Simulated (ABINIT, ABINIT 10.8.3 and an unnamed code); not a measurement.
**Excitons of K3AlH6 (I4/mmm): kernels and approximations**

Wanted: excitons and ε₂ of K3AlH6 (I4/mmm), with cost.

Program: ABINIT 10.8.3 and the unnamed code. Level of theory: LDA and many-body steps on it, plane waves. Results are calculated unless marked as measured.

### 1. The starting structure

The structure is tetragonal, space group I4/mmm (No. 139). Conventional cell: a = 5.853 Å, b = 5.853 Å, c = 9.243 Å, α = 90.00°, β = 90.00°, γ = 90.00°. Nearest to K lie 8 H at 2.60 to 2.95 Å. Nearest to K lie 2 H at 2.69 Å. Al has 6 H at 1.73 to 1.93 Å nearest. Nearest to H lie 1 Al at 1.73 Å and 5 H at 2.39 to 2.60 Å and 2 K at 2.60 Å. H has 1 Al at 1.93 Å and 4 H at 2.60 Å and 5 K at 2.69 to 2.95 Å nearest. Farther neighbours are not listed.

The cell and positions are those that the Materials Project relaxed with its own functionals (PBE, PBE+U or r2SCAN), kept fixed.

### 2. Empty states on the mesh, 2×2×2 mesh, 103 bands

This step: ABINIT 10.8.3; DFT, LDA, plane waves, norm-conserving pseudopotentials.

The sums over transitions need many empty states on a uniform mesh; this step solves for them.

File run.abi:

```
acell 3*1.0 Angstrom
rprim 
  -2.926296000000 2.926296000000 4.621290000000
  2.926296000000 -2.926296000000 4.621290000000
  2.926296000000 2.926296000000 -4.621290000000
ntypat 3
znucl 19 13 1
natom 10
typat 1 1 1 2 3 3 3 3 3 3
xred 
  0.250000000000 0.750000000000 0.500000000000
  0.750000000000 0.250000000000 0.500000000000
  0.500000000000 0.500000000000 0.000000000000
  0.000000000000 0.000000000000 0.000000000000
  0.000000000000 0.704168000000 0.704168000000
  0.704168000000 0.000000000000 0.704168000000
  0.295832000000 0.000000000000 0.295832000000
  0.000000000000 0.295832000000 0.295832000000
  0.209262000000 0.209262000000 0.000000000000
  0.790738000000 0.790738000000 0.000000000000
pp_dirpath "pseudos"
pseudos "K.upf, Al.upf, H.upf"
ecut 32
ngkpt 2 2 2
nshiftk 1
shiftk 0 0 0
kptopt 1
chksymbreak 0
iscf -2
irdden 1
istwfk *1
nband 103
nbdbuf 8
tolwfr 1e-09
nstep 60
prtvol 0
indata_prefix "in"
outdata_prefix "out"
tmpdata_prefix "tmp"
```

On the command line:

```
> OMP_NUM_THREADS=1 mpirun -n 4 abinit run.abi > log
```

Numbers of over 12 decimals in the logs are rounded to 6 here.

The program printed:

```text
.Version 10.8.3 of ABINIT. v10.8.2 released Aug 2026.

 Symmetries : space group I4/m m m (#139); Bravais tI (body-center tetrag.)
[... echo of the input left out ...]
== DATASET  1 ==================================================================
-   mpi_nproc: 4, omp_nthreads: 1 (-1 if OMP is not activated)

--- !DatasetInfo
iteration_state: {dtset: 1, }
dimensions: {natom: 10, nkpt: 4, mband: 103, nsppol: 1, nspinor: 1, nspden: 1, mpw: 9282, }
cutoff_energies: {ecut:  32.0, pawecutdg:  -1.0, }
[...]
1.02949    1.03301    1.03347    1.03347    1.04536    1.06453    1.07039    1.09201
   1.14672    1.14785    1.14785    1.15595    1.16678    1.16798    1.16798    1.19314
   1.19314    1.19573    1.22298    1.24150    1.26020    1.26210    1.26213
 prteigrs : prtvol=0 or 1, do not print more k-points.

== END DATASET(S) ==============================================================
================================================================================

 -outvars: echo values of variables after computation  --------
            nband         103
             nkpt           4
          spgroup         139
 [... the other variables as echoed above ...]

 Calculation completed.
```

Run time: 38 s. Hardware: 4 MPI ranks of Intel Xeon Platinum 8488C (Sapphire Rapids), shared host; peak memory 0.47 GiB.

This step gave:

* gap: 1.333 eV
* k of the valence top: 0.5, 0.5, 0
* k of the conduction bottom: 0, 0, 0
* least direct gap: 1.675 eV
* k points computed: 4
* lowest point of the top converged band, above the valence top: 28.56 eV

On this mesh the gap is 1.333 eV.

The density comes from a self-consistent run that is not shown.

### 3. Screening, 2×2×2 mesh, 95 bands, screening to 98 eV

The RPA dielectric matrix is built and inverted for each q.

This step: RPA screening on LDA, plane waves, norm-conserving pseudopotentials.

run.abi: that of step 2 with these lines changed.

```diff
@@ -28,10 +28,11 @@
 chksymbreak 0
-iscf -2
-irdden 1
 istwfk *1
-nband 103
-nbdbuf 8
-tolwfr 1e-09
-nstep 60
-prtvol 0
+occopt 1
+irdwfk 1
+optdriver 3
+nband 95
+ecuteps 3.6
+inclvkb 2
+awtr 1
+symchi 1
 indata_prefix "in"
```

The program printed:

```text
.Version 10.8.3 of ABINIT. v10.8.2 released Aug 2026.

 Symmetries : space group I4/m m m (#139); Bravais tI (body-center tetrag.)
[... echo of the input left out ...]
== DATASET  1 ==================================================================
-   mpi_nproc: 4, omp_nthreads: 1 (-1 if OMP is not activated)

--- !DatasetInfo
iteration_state: {dtset: 1, }
dimensions: {natom: 10, nkpt: 4, mband: 95, nsppol: 1, nspinor: 1, nspden: 1, mpw: 9282, }
cutoff_energies: {ecut:  32.0, pawecutdg:  -1.0, }
[...]
--------------------------------------------------------------------------------
[... chi0 elements left out ...]
 For q-point:  0.000010 0.000020 0.000030
  dielectric constant =   3.2477
  dielectric constant without local fields =   3.7754

  Average fulfillment of the sum rule on Im[epsilon] for q-point    1 :     57.67  [%]
[... wings left out ...]
  q-point number  2        q = ( 0.500000, 0.000000, 0.000000) [r.l.u.]
--------------------------------------------------------------------------------
[... chi0 elements left out ...]
  Average fulfillment of the sum rule on Im[epsilon] for q-point    2 :     64.32  [%]

 [... 2 further q-points ...]
```

Wall time 26 s (4 MPI ranks); peak memory 1.7 GiB; 1.7 min of CPU time.

This step gave:

```
ε∞ with local fields, on this mesh, along the program's q direction : 3.248
the same without local fields                                       : 3.775
plasma frequency                                                    : 17.71 eV
plane waves in the screening matrix                                 : 339
```

Local fields lower ε∞ by 14 %. On a Γ-centred mesh this coarse the value itself is usually too large, while a short band sum pulls it down.

### 4. Self-energy, 2×2×2 mesh, 95 bands, screening to 98 eV

The self-energy is evaluated for the states that the input lists, and the levels follow from it, in one-shot runs by the linearised quasiparticle equation.

This step: G0W0 on LDA, plane waves, norm-conserving pseudopotentials.

run.abi: that of step 3 with these lines changed.

```diff
@@ -31,8 +31,17 @@
 irdwfk 1
-optdriver 3
+optdriver 4
 nband 95
+gwcalctyp 0
+ecutsigx 32
+symsigma 1
+nkptgw 2
+kptgw 
+  0.5000000000 0.5000000000 0.0000000000
+  0.0000000000 0.0000000000 0.0000000000
+bdgw 
+  17 20
+  17 20
 ecuteps 3.6
-inclvkb 2
-awtr 1
-symchi 1
+irdscr 1
+ppmodel 1
 indata_prefix "in"
```

The program printed:

```text
.Version 10.8.3 of ABINIT. v10.8.2 released Aug 2026.

 Symmetries : space group I4/m m m (#139); Bravais tI (body-center tetrag.)
[... echo of the input left out ...]
== DATASET  1 ==================================================================
-   mpi_nproc: 4, omp_nthreads: 1 (-1 if OMP is not activated)

--- !DatasetInfo
iteration_state: {dtset: 1, }
dimensions: {natom: 10, nkpt: 4, mband: 95, nsppol: 1, nspinor: 1, nspden: 1, mpw: 9282, }
cutoff_energies: {ecut:  32.0, pawecutdg:  -1.0, }
[...]
Band     E0 <VxcDFT>   SigX SigC(E0)      Z dSigC/dE  Sig(E)    E-E0       E
[...]
19   3.991  -8.167  -3.850  -2.726   0.833  -0.201  -6.842   1.325   5.316
       20   5.572  -8.175  -3.251  -2.833   0.839  -0.191  -6.419   1.755   7.327

== END DATASET(S) ==============================================================
================================================================================

 -outvars: echo values of variables after computation  --------
           etotal      0.0000000000E+00
            nband          95
             nkpt           4
          spgroup         139
 [... the other variables as echoed above ...]

 Calculation completed.
```

Run time: 20 s. Hardware: 4 MPI ranks; peak memory 4.5 GiB.

This step gave:

| Quantity | Value |
| --- | --- |
| G0W0 gap on the points computed | 3.167 eV |
| starting gap on the mesh | 1.333 eV |
| k of the valence top | 0.5, 0.5, 0 |
| k of the conduction bottom | 0, 0, 0 |
| least direct G0W0 gap on the computed points | 3.658 eV |

The gap on the mesh goes from 1.33 eV to 3.17 eV, a correction of +1.83 eV.

The gap opens by 1.834 eV; the next steps shift the empty bands rigidly by 1.834 eV. The least direct G0W0 gap is 3.658 eV, so this shift leaves the direct transitions −0.15 eV off.

### 5. Excitons

Optical absorption needs the electron-hole interaction, solved here in a basis of vertical transitions on the mesh.

This step: Bethe-Salpeter equation on LDA with a scissors shift, plane waves, norm-conserving pseudopotentials.

run.abi: that of step 4 with these lines changed.

```diff
@@ -31,17 +31,17 @@
 irdwfk 1
-optdriver 4
-nband 95
-gwcalctyp 0
-ecutsigx 32
-symsigma 1
-nkptgw 2
-kptgw 
-  0.5000000000 0.5000000000 0.0000000000
-  0.0000000000 0.0000000000 0.0000000000
-bdgw 
-  17 20
-  17 20
+optdriver 99
+bs_calctype 1
+mbpt_sciss 1.834 eV
+bs_loband 14
+nband 30
+bs_exchange_term 1
+bs_coulomb_term 11
+bs_coupling 0
+bs_algorithm 1
+bs_freq_mesh 0 10 0.1 eV
+zcut 0.15 eV
 ecuteps 3.6
+ecutwfn 16
+inclvkb 2
 irdscr 1
-ppmodel 1
 indata_prefix "in"
```

The program printed:

```text
.Version 10.8.3 of ABINIT. v10.8.2 released Aug 2026.

 Symmetries : space group I4/m m m (#139); Bravais tI (body-center tetrag.)
[... echo of the input left out ...]
== DATASET  1 ==================================================================
-   mpi_nproc: 4, omp_nthreads: 1 (-1 if OMP is not activated)

--- !DatasetInfo
iteration_state: {dtset: 1, }
dimensions: {natom: 10, nkpt: 4, mband: 30, nsppol: 1, nspinor: 1, nspden: 1, mpw: 3294, }
cutoff_energies: {ecut:  16.0, pawecutdg:  -1.0, }
electrons: {nelect:   3.60000000E+01, charge:   0.00000000E+00, occopt:   1.00000000E+00, tsmear:   1.00000000E-02, }

 Exciton: Calculation of dielectric properties by solving the Bethe-Salpeter equation
 in frequency domain and reciprocal space on a transitions basis set.
 Based on a program developed by L. Reining, V. Olevano, F. Sottile,
 S. Albrecht, and G. Onida. Incorporated in ABINIT by M. Giantomassi.

.Using double precision arithmetic ; gwpc =  8

[... cell and pseudopotentials left out ...]
--------------------------------------------------------------------------------

 ==== K-mesh for the wavefunctions ====
 Number of points in the irreducible wedge :     4
[... list of points left out ...]
 Together with 16 symmetry operations and time-reversal symmetry
 yields     8 points in the full Brillouin Zone.

 ==== Q-mesh for the screening function ====
 Number of points in the irreducible wedge :     4
[... list of points left out ...]
 Together with 16 symmetry operations and time-reversal symmetry
 yields     8 points in the full Brillouin Zone.

 vcoul_init : cutoff-mode = AUXILIARY_FUNCTION
 q-points for optical limit:   1
     1)      0.000010    0.000020    0.000030
 setmesh: FFT mesh size selected  =    45x   45x   45
          total number of points  =        91125

 ==== Fundamental parameters for the solution of the Bethe-Salpeter equation: ====
 Algorithm: Direct diagonalization.
 Dimension of the v, W matrices,  npweps  = 339
 Cutoff for the wavefunctions,    npwwfn  = 3291
 Number of k-points in the IBZ,   nkibz   = 4
 Highest empty band included,     nband   = 30
 === Spin UP ===
 Number of resonant transitions          480
 Lowest occupied state                   14
 Highest occupied state                  18
 Lowest unoccupied state                 19
 Highest unoccupied state                30
 Minimum frequency [eV]           Emin    =   0.00
 Maximum frequency [eV]           Emax    =  10.00
 Frequency step [eV]              dE      =   0.10
 Lorentzian broadening [eV]       eta     =   0.15
 RPA L0 with KS energies and KS wavefunctions
 Scissors operator energy [eV] =          1.83
 Local fields effects (v term) included
 Excitonic effects (W term) included
 Full W_GG' included
 W is read from an external SCR file
 Resonant-only calculation (Hermitian case)

 Calculating epsilon_Macro(q-->0,w), along the following directions:
 q = (  1.487144  0.000000  0.000000) [r.l.u.]
 q = (  0.000000  1.487144  0.000000) [r.l.u.]
 q = (  0.000000  0.000000  1.244664) [r.l.u.]
 q = ( -0.880111  0.880111  0.880111) [r.l.u.]
 q = (  0.880111 -0.880111  0.880111) [r.l.u.]
 q = (  1.389896  1.389896 -1.389896) [r.l.u.]
 Number of electrons calculated from density =   35.9920; Expected =   36.0000
 average of density, n =  0.033694
 r_s =    1.9207
 omega_plasma =   17.7064 [eV]

. Writing resonant excitonic Hamiltonian on file out_BSR; file size=   0.00 [Gb].
 Direct diagonalization of the resonant excitonic Hamiltonian, Matrix size= 480
. Using LAPACK sequential version.
 Excitonic eigenvalues in eV up to n=   32
   2.58558   2.59930   2.90852   2.96364   3.85258   4.06782   4.10045   4.13924
   4.14953   4.24648   4.44064   4.49218   4.52346   4.55134   4.57526   4.60286
   4.69509   4.70688   4.75615   4.78984   4.89857   4.92860   4.94427   4.97305
   4.97844   5.02911   5.05401   5.10473   5.25280   5.26918   5.28441   5.29118

 First excitonic eigenvalue=    2.59 [eV]
 Last  excitonic eigenvalue=   11.98 [eV]

 GW  direct gap       3.51  0.00 [eV]
 EXC direct gap       2.59  0.00 [eV]
 EXC binding energy   0.92  0.00 [eV]

 Excitonic eigenvalues up to the GW energy gap [eV]
  1 (  2.59  0.00)
  2 (  2.60  0.00)
  3 (  2.91  0.00)
  4 (  2.96  0.00)

 Macroscopic dielectric function:
 omega [eV] <KS_RPA_nlf>  <GW_RPA_nlf>  <BSE>
   0.0000   3.1996   0.0000   2.6233   0.0000   2.9283   0.0000
   0.1000   3.2005   0.0027   2.6236   0.0010   2.9289   0.0017
   0.2000   3.2032   0.0055   2.6246   0.0020   2.9306   0.0035
   0.3000   3.2077   0.0082   2.6263   0.0030   2.9335   0.0053
   0.4000   3.2141   0.0111   2.6287   0.0041   2.9376   0.0070
   0.5000   3.2224   0.0140   2.6317   0.0051   2.9429   0.0089
   0.6000   3.2327   0.0170   2.6354   0.0061   2.9494   0.0107
   0.7000   3.2450   0.0201   2.6399   0.0072   2.9572   0.0126
   0.8000   3.2594   0.0233   2.6450   0.0083   2.9662   0.0146
   0.9000   3.2759   0.0267   2.6509   0.0094   2.9766   0.0166

 Writing KS-RPA macroscopic dielectric function without local fields to file: out_RPA_NLF_MDF
 Writing GW-RPA macroscopic dielectric function without local fields to file: out_GW_NLF_MDF
 Writing EXC Macroscopic dielectric function to file: out_EXC_MDF

== END DATASET(S) ==============================================================
================================================================================

 -outvars: echo values of variables after computation  --------
           etotal      0.0000000000E+00
            nband          30
             nkpt           4
          spgroup         139
 [... the other variables as echoed above ...]

 Calculation completed.
```

It took 44 s on 4 MPI ranks; peak memory 0.81 GiB.

Numbers from this step:

* direct gap of the transition levels: 3.509 eV
* transitions in the window: 480
* first strong exciton (over a fiftieth of the strongest listed): 4.139 eV
* lowest state: 2.586 eV
* binding of the lowest state below the direct gap: 0.9237 eV
* Coulomb term of one mesh cell: 1.164 eV

The binding is 0.79 times the screened Coulomb term of one mesh cell (1.16 eV), so it is not shown settled.

The lowest state lies at 2.586 eV, 0.924 eV under the direct gap.

Lines within 3 meV are set at the lowest of them, and the highest group, which the list may cut short, is left out. Lines of the exciton spectrum (strongest = 100):

```csv
position (eV),"oscillator strength, relative"
2.586,0.0
2.599,0.0
2.909,0.0
2.964,0.0
3.853,0.1
4.068,0.2
4.101,0.2
4.139,15
4.149,10
4.247,0.1
4.441,1.6
4.492,3.2
4.524,17
4.551,100
4.575,12
```

The ε₂ has structure finer than the step of the table below, so its rows give means over 0.5 eV, whole bins alone (the curve runs from 0 to 10 eV). Peaks (eV: height): BSE 5.30: 7.31, 6.30: 5.07, 7.10: 3.96; no electron-hole interaction 5.50: 3.47, 6.30: 5.70, 7.30: 6.84, 8.00: 5.31, 8.90: 3.24, 9.80: 2.10; Kohn-Sham, no shift 3.60: 3.67, 4.40: 5.73, 5.50: 6.66, 6.20: 5.43, 7.10: 3.14.

Mean over the three Cartesian directions of q; broadening 0.15 eV; transition window only. Limits: finite bands, cutoff and mesh; coarse k mesh; exciton not shown settled in the k mesh. The ε₂ by photon energy; means over each step:

```csv
photon energy (eV),BSE,no electron-hole interaction,"Kohn-Sham, no shift"
0.5,0.00905,0.00516,0.0143
1.0,0.0191,0.0107,0.0310
1.5,0.0316,0.0171,0.0542
2.0,0.0487,0.0250,0.0931
2.5,0.0754,0.0355,0.182
3.0,0.124,0.0507,0.655
3.5,0.243,0.0752,2.36
4.0,0.878,0.122,3.09
4.5,3.09,0.258,4.76
5.0,5.29,1.02,3.24
5.5,5.15,2.70,5.02
6.0,3.71,3.89,3.96
6.5,4.06,4.25,3.69
7.0,3.41,3.77,2.69
7.5,2.18,4.45,1.76
8.0,1.94,4.48,1.74
8.5,1.64,2.92,1.23
9.0,1.57,2.64,1.11
9.5,1.09,1.59,0.636
```

### 6. Triplet (no exchange term)

run.abi: that of step 5 with these lines changed.

```diff
@@ -34,5 +34,5 @@
 mbpt_sciss 1.834 eV
-bs_loband 14
-nband 30
-bs_exchange_term 1
+bs_loband 15
+nband 23
+bs_exchange_term 0
 bs_coulomb_term 11
@@ -40,3 +40,3 @@
 bs_algorithm 1
-bs_freq_mesh 0 10 0.1 eV
+bs_freq_mesh 0 8 0.05 eV
 zcut 0.15 eV
```

The program printed:

```text
.Version 10.8.3 of ABINIT. v10.8.2 released Aug 2026.

 Symmetries : space group I4/m m m (#139); Bravais tI (body-center tetrag.)
[... echo of the input left out ...]
== DATASET  1 ==================================================================
-   mpi_nproc: 4, omp_nthreads: 1 (-1 if OMP is not activated)

--- !DatasetInfo
iteration_state: {dtset: 1, }
dimensions: {natom: 10, nkpt: 4, mband: 23, nsppol: 1, nspinor: 1, nspden: 1, mpw: 3294, }
cutoff_energies: {ecut:  16.0, pawecutdg:  -1.0, }
electrons: {nelect:   3.60000000E+01, charge:   0.00000000E+00, occopt:   1.00000000E+00, tsmear:   1.00000000E-02, }

 Exciton: Calculation of dielectric properties by solving the Bethe-Salpeter equation
 in frequency domain and reciprocal space on a transitions basis set.
 Based on a program developed by L. Reining, V. Olevano, F. Sottile,
 S. Albrecht, and G. Onida. Incorporated in ABINIT by M. Giantomassi.

.Using double precision arithmetic ; gwpc =  8

[... cell and pseudopotentials left out ...]
--------------------------------------------------------------------------------

 ==== K-mesh for the wavefunctions ====
 Number of points in the irreducible wedge :     4
[... list of points left out ...]
 Together with 16 symmetry operations and time-reversal symmetry
 yields     8 points in the full Brillouin Zone.

 ==== Q-mesh for the screening function ====
 Number of points in the irreducible wedge :     4
[... list of points left out ...]
 Together with 16 symmetry operations and time-reversal symmetry
 yields     8 points in the full Brillouin Zone.

 vcoul_init : cutoff-mode = AUXILIARY_FUNCTION
 q-points for optical limit:   1
     1)      0.000010    0.000020    0.000030
 setmesh: FFT mesh size selected  =    45x   45x   45
[...]
Number of electrons calculated from density =   35.9920; Expected =   36.0000
 average of density, n =  0.033694
 r_s =    1.9207
 omega_plasma =   17.7064 [eV]

. Writing resonant excitonic Hamiltonian on file out_BSR; file size=   0.00 [Gb].
 Direct diagonalization of the resonant excitonic Hamiltonian, Matrix size= 160
. Using LAPACK sequential version.
 Excitonic eigenvalues in eV up to n=   32
   2.56772   2.58114   2.86209   2.92182   3.75256   3.96905   4.02752   4.06927
   4.10105   4.15650   4.38492   4.40625   4.45512   4.46547   4.47786   4.51402
   4.66378   4.66894   4.68471   4.69684   4.85442   4.89912   4.90862   4.92292
   4.93206   4.99875   5.01834   5.06448   5.17041   5.19151   5.21938   5.26464

 First excitonic eigenvalue=    2.57 [eV]
 Last  excitonic eigenvalue=    8.95 [eV]

 GW  direct gap       3.51  0.00 [eV]
 EXC direct gap       2.57  0.00 [eV]
 EXC binding energy   0.94  0.00 [eV]

 Excitonic eigenvalues up to the GW energy gap [eV]
  1 (  2.57  0.00)
  2 (  2.58  0.00)
  3 (  2.86  0.00)
  4 (  2.92  0.00)

 Macroscopic dielectric function:
 omega [eV] <KS_RPA_nlf>  <GW_RPA_nlf>  <BSE>
   0.0000   2.4204   0.0000   2.0178   0.0000   2.2745   0.0000
   0.0500   2.4206   0.0011   2.0179   0.0004   2.2747   0.0007
   0.1000   2.4211   0.0021   2.0181   0.0007   2.2750   0.0015
[...]
0.4000   2.4317   0.0086   2.0218   0.0030   2.2823   0.0059
   0.4500   2.4348   0.0098   2.0228   0.0033   2.2844   0.0066

 Writing KS-RPA macroscopic dielectric function without local fields to file: out_RPA_NLF_MDF
 Writing GW-RPA macroscopic dielectric function without local fields to file: out_GW_NLF_MDF
 Writing EXC Macroscopic dielectric function to file: out_EXC_MDF

== END DATASET(S) ==============================================================
================================================================================

 -outvars: echo values of variables after computation  --------
           etotal      0.0000000000E+00
            nband          23
             nkpt           4
          spgroup         139
 [... the other variables as echoed above ...]

 Calculation completed.
```

It took 8.9 s on 4 MPI ranks; peak memory 0.63 GiB; 35 s of CPU time.

The lowest triplet lies at 2.568 eV; without spin-orbit coupling triplets are dark, so no spectrum is read.

[end of part 1 of 2]

[Paths, hosts, dates, memory and timing lines, banners, echoed tables and standing remarks are left out of the program output.]

[Logs are printed without paths, hosts, clocks, repeated set-up lines and the standing remarks that a program may print on its own settings, such as how far it seeks lower states.]

[Runs of the session that timed out or met a known fault of the program may be left out.]

[Hosts, paths, dates, database ids (printed as entryN), source tags and the programs' standing remarks are cut or masked in the printed files.]

[G0W0 gaps are taken among the corrected bands and points alone; a level outside them can change the order at an edge.]

[Where the unnamed code stands beside ABINIT at settings called matched, ABINIT's density can come from a denser mesh and the files from another edition; pairs whose starting gaps differed by over 0.03 eV were left out, so agreement reads better than it is.]
